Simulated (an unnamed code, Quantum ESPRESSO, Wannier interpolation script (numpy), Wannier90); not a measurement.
# Do two codes agree on the Hall response of TiRh?, part 2 of 2

Aim: run one cell of TiRh through two programs and see how far the Hall conductivities agree.

unnamed code, and Quantum ESPRESSO with Wannier90; PBE, plane waves, spinors with spin–orbit coupling; Wannier interpolation.

So far. Step 4 (Berry-phase sums): On the meshes from coarse to fine the spin Hall component z:xy at 300 K reads 402, 395 and 396 (hbar/e) S/cm. The last step changes it by under 1 %, so at the Fermi energy the sum has settled for this model. Step 5 (Self-consistent run, Quantum ESPRESSO): The run, held to time reversal, converged; its Fermi energy lies at 18.54 eV on this program's zero.

## Step 9: Interpolation on dense meshes

Level of this step: Wannier interpolation of PBE plane-wave DFT on spinors with spin-orbit coupling, PseudoDojo norm-conserving fully relativistic potentials; rigid bands, intrinsic parts (Wannier interpolation script (numpy)).

The same sums are made on Wannier90's model.

A script takes Wannier90's subspace and gauge as they are, with no iterations of its own, and reads the exact spin matrices. Pairs of states closer than 0.02 eV are damped in the spin and orbital sums (the key broadening serves the optics alone). Meshes are rounded to multiples of the Wannier mesh, and the results are averaged over the point group, which imposes its zeros and equalities. 

File berry.in:

```
seed = w
model = wannier90
reduce_mesh = true
fermi_energy = 18.54093
temperature = 300
threads = 2
electrons = 13
meshes = 25 25 25  55 55 55  80 80 80
outer_window = 10.81 61.88
frozen_window = 10.81 21.54
broadening = 0.1
```

Started as:

```sh
$ python berry.py berry.in
```

Log:

```text
Wannier interpolation of Berry-phase quantities

 bands 74, functions 36, k-points 125 (5 5 5), neighbours 6
 states in the outer window: 68 to 72; frozen: 20 to 22
 subspace: Omega_I = 27.1909 A^2 [...]; least singular value of the projections 1.31e-01; [...]; share on the trial orbitals 0.9920
 total spread 46.9137 A^2
   n      centre (A)                     spread (A^2)
   1    1.5576    1.5576    1.5576     2.0297
   2    1.5576    1.5576    1.5576     2.0297
   3    1.5576    1.5576    1.5576     1.9944
   4    1.5576    1.5576    1.5576     1.9944
   5    1.5576    1.5576    1.5576     1.9944
   6    1.5576    1.5576    1.5576     1.9944
[...]
sums are averaged over 96 operations of the point group (48 with time reversal)
 Fermi level of the model for 13 electrons at 300 K: 18.5306 eV (-10 meV from the typed one)
 model ready after 7 s

 anomalous Hall conductivity at the Fermi level (S/cm)
   mesh            T = 0: yz          zx          xy    |  T: yz          zx          xy       seconds   points summed
   25   25   25          0.0         0.0         0.0  |         0.0         0.0         0.0      19.8     15625
   55   55   55          0.0         0.0         0.0  |         0.0         0.0         0.0       8.9      7000
   80   80   80          0.0         0.0         0.0  |         0.0         0.0         0.0      25.8     20625
 mesh 25 25 25: spin Hall z:xy x:yz y:zx     388.3     388.3     388.3; orbital    2030.3    2030.3    2030.3; Nernst   0.000   0.000   0.000
 mesh 55 55 55: spin Hall z:xy x:yz y:zx     378.0     378.0     378.0; orbital    2056.6    2056.6    2056.6; Nernst   0.000   0.000   0.000
 mesh 80 80 80: spin Hall z:xy x:yz y:zx     381.0     381.0     381.0; orbital    2058.2    2058.2    2058.2; Nernst   0.000   0.000   0.000
 largest part removed by the averaging on the shifted mesh 25 25 25 (noise of model and mesh): ahc 0, shc 29, ohc 211

 at the Fermi level, T = 300 K: states below 13.000, density of states 2.782 /eV a cell
[...]
plasma energies xx yy zz (eV):    5.880    5.880    5.880
[...]
spin Hall conductivity ((hbar/e) S/cm); rows current, columns field
   x         0.0        0.0        0.0
             0.0        0.0      381.0
             0.0     -381.0        0.0
   y         0.0        0.0     -381.0
             0.0        0.0        0.0
           381.0        0.0        0.0
   z         0.0      381.0        0.0
          -381.0        0.0        0.0
             0.0        0.0        0.0
 orbital (atom-centred) Hall conductivity ((hbar/e) S/cm); rows current, columns field
   x         0.0        0.0        0.0
             0.0        0.0     2058.2
             0.0    -2058.2        0.0
   y         0.0        0.0    -2058.2
             0.0        0.0        0.0
          2058.2        0.0        0.0
   z         0.0     2058.2        0.0
         -2058.2        0.0        0.0
             0.0        0.0        0.0
[...]
done after 62 s
```

Wall time 62 s (2 threads of Arm Neoverse V2, shared host); peak memory 0.59 GiB; 2 min of CPU time.

The model follows the run's bands within 1.5 eV of the Fermi energy to 16 meV r.m.s. and 52 meV at worst, inside the 50 and 400 meV that were set as limits.

On the meshes from coarse to fine the spin Hall component z:xy at 300 K reads 388, 378 and 381 (hbar/e) S/cm. The last step changes it by under 1 %, so at the Fermi energy the sum has settled for this model.

## Step 10: The two chains compared

Potentials: PAW in the unnamed code, norm-conserving in Quantum ESPRESSO. Cutoffs 420 and 1020.4 eV, self-consistent meshes 7×7×7 and 7×7×7, smearing 0.05 and 0.05 eV.

```
                                              quantity  unnamed  Quantum ESPRESSO
                spin Hall conductivity ((hbar/e) S/cm)      396               381
miss along the path near the Fermi energy, r.m.s. (eV)  0.02094            0.0155
```

The runs together, line z:xy. Spin Hall conductivity, z:xy against shift of the Fermi energy, zero at the neutral filling; values in (hbar/e) S/cm:

```
shift of the Fermi energy (eV)  unnamed  Quantum ESPRESSO
                         -1.50    40.5              40.1
                         -1.40    39.1              37.4
                         -1.35      38              35.8
                         -1.25      37              34.7
                         -1.20    38.1              35.8
                         -1.10    43.8              41.2
                         -1.00    56.1              54.3
                         -0.95    66.1              67.5
                         -0.85    79.6                96
                         -0.75    33.2              35.5
                         -0.70      13              13.5
                         -0.60    -9.7             -10.4
                         -0.55   -13.8             -14.5
                         -0.45      -3              -2.8
                         -0.35    78.1              83.3
                         -0.30     226               227
                         -0.20     478               428
                         -0.10     484               467
                         -0.05     447               434
                          0.00     396               381
                          0.05     354               336
                          0.10     327               307
                          0.20     319               304
                          0.30     352               349
                          0.35     292               295
                          0.45     128               134
                          0.55    75.9              71.8
                          0.60     140               134
                          0.70     271               278
                          0.75     285               284
                          0.85     244               251
                          0.95     285               284
                          1.00     229               230
                          1.10    -8.2             -14.1
                          1.20   -67.8             -63.2
                          1.25   -49.2             -42.5
                          1.35   -57.5             -57.6
                          1.40   -66.8               -78
                          1.50   -61.8               -67
```

## Step 11: Size in conductance quanta

The volume an atom is 15.12 Å³, and its cube root, d = 2.47 Å, serves as a length scale. One conductance quantum over that length gives (e²/h)/d = 3.874×10⁻⁵ S / 2.47×10⁻⁸ cm = 1568 S/cm. The computed 381 (ħ/e) × S/cm is 0.24 of that. For a sample with a resistivity of 50 μΩ cm (σ = 2×10⁴ S/cm, a value assumed for the example) the spin Hall angle, θ = (2e/ħ) σ_s/σ, would be 2 × 381/20000 = 3.8 %; authors who leave out the factor 2 quote half of that.

## Step 12: Summary of results

```yaml
spin_hall_conductivity_dft: 396 (hbar/e) S/cm
spin_hall_conductivity_quantum_espresso: 381 (hbar/e) S/cm
```

What this shows: The spin Hall conductivities, 396 and 381, differ by 3.8 % of the larger. Along the transition series the intrinsic spin Hall conductivity tends to be negative up to about seven s and d electrons an atom and positive beyond, following the sign of L·S. This crystal has 6.5, near the change of sign. Over the scan the two curves (z:xy) lie furthest apart at a shift of -0.20 eV (478 against 428), which is 10 % of the larger curve's peak. Both models are summed by one script on like meshes, so this tests the states and the Wannier functions, not the sum. The spin operators differ too: projected for the unnamed code, exact for Quantum ESPRESSO. postw90, at 0 K, on coarse meshes and at the typed Fermi energy, gives a spin Hall component z:xy of 246 on 15×15×15; sums at 0 K on such meshes scatter, so these are rough checks. The orbital Hall values in the logs, 1934 and 2058, rest on different operators (the key l_leaves_out is set in one alone) and can't be compared. Only the intrinsic part is computed; wherever there are carriers, scattering adds side-jump and skew parts of either sign. The cell comes from a database of computed structures and need not be a phase that has been made.

[Logs and program files are shortened in this print: banners, set-up blocks, solver, clock and traceback lines can be left out without a mark of their own.]

[Logs are printed without paths, hosts, clocks, repeated set-up lines and the standing remarks that a program may print on its own settings, such as how far it seeks lower states.]

[Hosts, paths, dates, database ids (printed as entryN), source tags and the programs' standing remarks are cut or masked in the printed files.]

[Where a cell is said to come from a database of computed structures, the database is the Materials Project.]

[Lattice constants of own cells that a recipe calls measured were typed without a cited source.]

[This study's Quantum ESPRESSO runs used version 7.5.]
